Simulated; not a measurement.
# Ionisation potential and electron affinity of InSe (layers cut from the bulk crystal), part 2 of 2

How far do hybrids and GW move each band edge of InSe (layers cut from the bulk crystal) on an absolute scale?

Density functionals and G0W0, plane waves, PAW, Coulomb interaction cut off across the vacuum. Known limits of the many-body steps: not at the basis limit; coarse mesh for a sheet; no spin-orbit coupling.

So far. Step 5 (PBE0, 6×6×1 mesh): The gap stands +1.43 eV against PBE. Step 6 (G0W0@PBE, 156 bands, 6×6×1 mesh): The gap on the mesh goes from 1.62 eV to 2.83 eV, a correction of +1.21 eV. Between the two edge states, bare exchange in place of the xc potential would open the gap by 5.31 eV, and correlation takes back 4.10 eV.

## (7) G0W0@PBE, 389 bands, 6×6×1 mesh

Level of this step: G0W0 on PBE, plane waves, PAW.

Bands and screening cutoff are moved together, since each hides the error of the other.

input.yaml reads:

```yaml
crystal:
  lattice:
    - [4.0283038166, 0.0, 0.0]
    - [-2.0141519083, 3.4886134394, 0.0]
    - [0.0, 0.0, 34.0]
  atoms:
    - { symbol: Se, position: [0.3333333333, 0.6666666667, 0.4208363843] }
    - { symbol: In, position: [0.6666666667, 0.3333333333, 0.4589065086] }
    - { symbol: In, position: [0.6666666667, 0.3333333333, 0.5410934914] }
    - { symbol: Se, position: [0.3333333333, 0.6666666667, 0.5791636157] }
  periodic: [true, true, false]
kpoints:
  mp_grid: { grid: [6, 6, 1] }
hamiltonian:
  xc: pbe
  pseudopotentials: { kind: paw, paw: { folder: "./paw" } }
scf:
  occupations: { method: fixed }
gw:
  n_empty_bands: 360
  ecut_chi: 48.0
  qp_bands: [v2, c2]
  qp_kpoints: band_edges
  screening: { model: contour_deformation }
```

Run with:

```console
$ dft run input.yaml --threads 3 --pin off --max-ram 92160MiB --backend cuda --events-out ev --progress --plain --runs-dir out --devices 1 --max-vram 13GiB
```

Numbers of over 12 decimals in the logs are rounded to 6 here.

What it wrote:

```text
GPUs: using 1 of 1 available (devices: 1).
[...]
GPU FFT provider: cuFFT
GPU libraries: cuBLAS 13.8.2, cuFFT 12.4.0, cuSOLVER 12.3.4
Crystal: 4 atoms, lattice volume = 477.809 Å³
Basis set: ecut = 420 eV, 9353 PW (Γ)
Bands: 35, of which v1, the nominal top of the filled ones, is band 29 counted from 1 (28 counted from 0)
Symmetry: 12 space group operations
[...]
k-points: 7 of 36 (time reversal used)
[...]
1    31     -2.4828    -7.4190    -3.4375   -11.5024  0.7696    -1.8242    -1.8369  root
[...]
6    28     -7.2467   -16.8304     2.3577   -13.9286  0.7115    -7.8027    -7.7908  root
     6    29     -7.0579   -14.8617     1.4818   -12.7882  0.7482    -7.6594    -7.6496  root
     6    30     -3.4144    -6.9348    -2.9644   -10.3081  0.7740    -3.0016    -3.0055  root
     6    31     -2.8805   -10.4005    -3.2777   -14.5839  0.7611    -1.9512    -1.9748  root
[key lines of the parts left out:]
SCF converged after 9 iterations
Free energy (F): -22136.077138 eV
Fermi energy:    -5.989945 eV
```

It took 44 s on 1 × NVIDIA H100 80GB HBM3 (shared by 6 runs) with 3 threads of AMD EPYC 7R13 (Zen 3), shared host; peak memory 1.8 GiB; 39 s of CPU time.

Numbers from this step:

```
bands summed                                 : 389
plane waves in the screening matrix          : 351
G0W0 gap on the mesh                         : 2.818 eV
k of the valence top                         : 0, 0.1667, 0
k of the conduction bottom                   : 0, 0, 0
starting gap on the mesh                     : 1.624 eV
least direct G0W0 gap on the computed points : 2.898 eV
```

Against the run with 6×6×1 mesh, 127 empty bands, screening to 24 eV, the gap moves by −0.016 eV.

## (8) G0W0@PBE, 805 bands, 6×6×1 mesh

Changes to input.yaml since step 7:

```diff
@@ -18,5 +18,6 @@
   occupations: { method: fixed }
+  convergence: { dr2_threshold: 1.0e-10 }
 gw:
-  n_empty_bands: 360
-  ecut_chi: 48.0
+  n_empty_bands: 776
+  ecut_chi: 80.0
   qp_bands: [v2, c2]
```

What it wrote:

```text
GPUs: using 1 of 1 available (devices: 1).
[...]
GPU FFT provider: cuFFT
GPU libraries: cuBLAS 13.8.2, cuFFT 12.4.0, cuSOLVER 12.3.4
Crystal: 4 atoms, lattice volume = 477.809 Å³
Basis set: ecut = 420 eV, 9353 PW (Γ)
Bands: 35, of which v1, the nominal top of the filled ones, is band 29 counted from 1 (28 counted from 0)
Symmetry: 12 space group operations
[...]
k-points: 7 of 36 (time reversal used)
[...]
1    31     -2.4829    -7.4189    -3.6081   -11.5023  0.7685    -2.0013    -2.0076  root
[...]
6    28     -7.2468   -16.8304     2.1565   -13.9286  0.7078    -8.0163    -7.9921  root
     6    29     -7.0580   -14.8617     1.2744   -12.7882  0.7465    -7.8762    -7.8571  root
     6    30     -3.4144    -6.9349    -3.0815   -10.3081  0.7731    -3.1209    -3.1227  root
     6    31     -2.8805   -10.4005    -3.5382   -14.5839  0.7587    -2.2248    -2.2354  root
[key lines of the parts left out:]
SCF converged after 11 iterations
Free energy (F): -22136.077138 eV
Fermi energy:    -5.989989 eV
```

Run time: 53 s. Hardware: 1 × NVIDIA H100 80GB HBM3 (shared by 6 runs) with 3 threads; peak memory 2.9 GiB; 49 s of CPU time.

This step gave:

```
bands summed                                 : 805
plane waves in the screening matrix          : 727
G0W0 gap on the mesh                         : 2.831 eV
k of the valence top                         : 0, 0.1667, 0
k of the conduction bottom                   : 0, 0, 0
starting gap on the mesh                     : 1.625 eV
least direct G0W0 gap on the computed points : 2.899 eV
```

Against the run with 6×6×1 mesh, 360 empty bands, screening to 48 eV, the gap moves by +0.013 eV.

## (9) G0W0@PBE, 1455 bands, 6×6×1 mesh

Changes to input.yaml since step 8:

```diff
@@ -18,6 +18,5 @@
   occupations: { method: fixed }
-  convergence: { dr2_threshold: 1.0e-10 }
 gw:
-  n_empty_bands: 776
-  ecut_chi: 80.0
+  n_empty_bands: 1426
+  ecut_chi: 120.0
   qp_bands: [v2, c2]
```

What it wrote:

```text
GPUs: using 1 of 1 available (devices: 1).
[...]
GPU FFT provider: cuFFT
GPU libraries: cuBLAS 13.8.2, cuFFT 12.4.0, cuSOLVER 12.3.4
Crystal: 4 atoms, lattice volume = 477.809 Å³
Basis set: ecut = 420 eV, 9353 PW (Γ)
Bands: 35, of which v1, the nominal top of the filled ones, is band 29 counted from 1 (28 counted from 0)
Symmetry: 12 space group operations
[...]
k-points: 7 of 36 (time reversal used)
[...]
1    31     -2.4828    -7.4190    -3.7097   -11.5024  0.7682    -2.1055    -2.1091  root
[...]
6    28     -7.2467   -16.8304     2.0229   -13.9286  0.7066    -8.1614    -8.1256  root
     6    29     -7.0579   -14.8617     1.1524   -12.7882  0.7459    -8.0055    -7.9790  root
     6    30     -3.4144    -6.9348    -3.1586   -10.3081  0.7727    -3.1987    -3.1997  root
     6    31     -2.8805   -10.4005    -3.7090   -14.5839  0.7576    -2.4007    -2.4061  root
[key lines of the parts left out:]
SCF converged after 9 iterations
Free energy (F): -22136.077138 eV
Fermi energy:    -5.989945 eV
```

Wall time 87 s (1 × NVIDIA H100 80GB HBM3 (shared by 6 runs) with 3 threads); peak memory 5.4 GiB; 86 s of CPU time.

Numbers from this step:

* bands summed: 1455
* plane waves in the screening matrix: 1489
* G0W0 gap on the mesh: 2.820 eV
* k of the valence top: 0, 0.1667, 0
* k of the conduction bottom: 0, 0, 0
* starting gap on the mesh: 1.624 eV
* least direct G0W0 gap on the computed points: 2.882 eV

Against the run with 6×6×1 mesh, 776 empty bands, screening to 80 eV, the gap moves by −0.012 eV.

## (10) Edges on one scale

Energies in eV below the vacuum level of the top face. Times are wall times on 1 × NVIDIA H100 80GB HBM3 (shared by 6 runs) with 3 threads of AMD EPYC 7R13 (Zen 3), shared host, good to a factor of about two.

```
               level   mesh  ionisation potential  electron affinity  difference  time
                 PBE  6×6×1                  5.99               4.37        1.62  25 s
              r2SCAN  6×6×1                  6.29               4.24        2.05  18 s
               HSE06  6×6×1                  6.54               4.14        2.40  59 s
                PBE0  6×6×1                  6.89               3.84        3.05  44 s
 G0W0@PBE, 156 bands  6×6×1                  6.22               3.38        2.83  31 s
 G0W0@PBE, 389 bands  6×6×1                  6.50               3.68        2.82  44 s
 G0W0@PBE, 805 bands  6×6×1                  6.72               3.88        2.83  53 s
G0W0@PBE, 1455 bands  6×6×1                  6.86               4.04        2.82  87 s
```

## (11) What came out

| Item | Value |
| --- | --- |
| PBE | IP 5.99 eV, EA 4.37 eV |
| r2SCAN | IP 6.29 eV, EA 4.24 eV |
| HSE06 | IP 6.54 eV, EA 4.14 eV |
| PBE0 | IP 6.89 eV, EA 3.84 eV |
| G0W0@PBE, 1455 bands (short of the band limit) | IP 6.86 eV, EA 4.04 eV |
| estimated G0W0 limit | IP 7.03 eV, EA 4.22 eV |
| known limits | not at the basis limit; coarse mesh for a sheet; no spin-orbit coupling |

In words: From 156 to 1455 bands the ionisation potential grows by +0.64 eV while the gap changes by −0.01 eV. A line in one over the bands estimates limits of 7.03 eV and 4.22 eV; the pair below gives 6.92 eV for the first, so the estimate is still climbing and is likely low. Against PBE, G0W0 at that limit moves the valence edge by −1.04 eV and the conduction edge by +0.14 eV. Absolute G0W0 levels, the valence edge above all, usually converge more slowly with bands than the gap, and all values hold for this one mesh. The mesh in the plane is coarse for a sheet; gap and any exciton binding can still move on denser ones. The many-body steps are scalar-relativistic: spin-orbit coupling is not in them.

[Paths, hosts, dates, memory and timing lines, banners, echoed tables and standing remarks are left out of the program output.]

[Logs are printed without paths, hosts, clocks, repeated set-up lines and the standing remarks that a program may print on its own settings, such as how far it seeks lower states.]

[Runs of the session that timed out or met a known fault of the program may be left out.]

[Cells called generated may have been cut or substituted from an entry of the Crystallography Open Database or the Materials Project.]

[Hosts, paths, dates, database ids (printed as entryN), source tags and the programs' standing remarks are cut or masked in the printed files.]
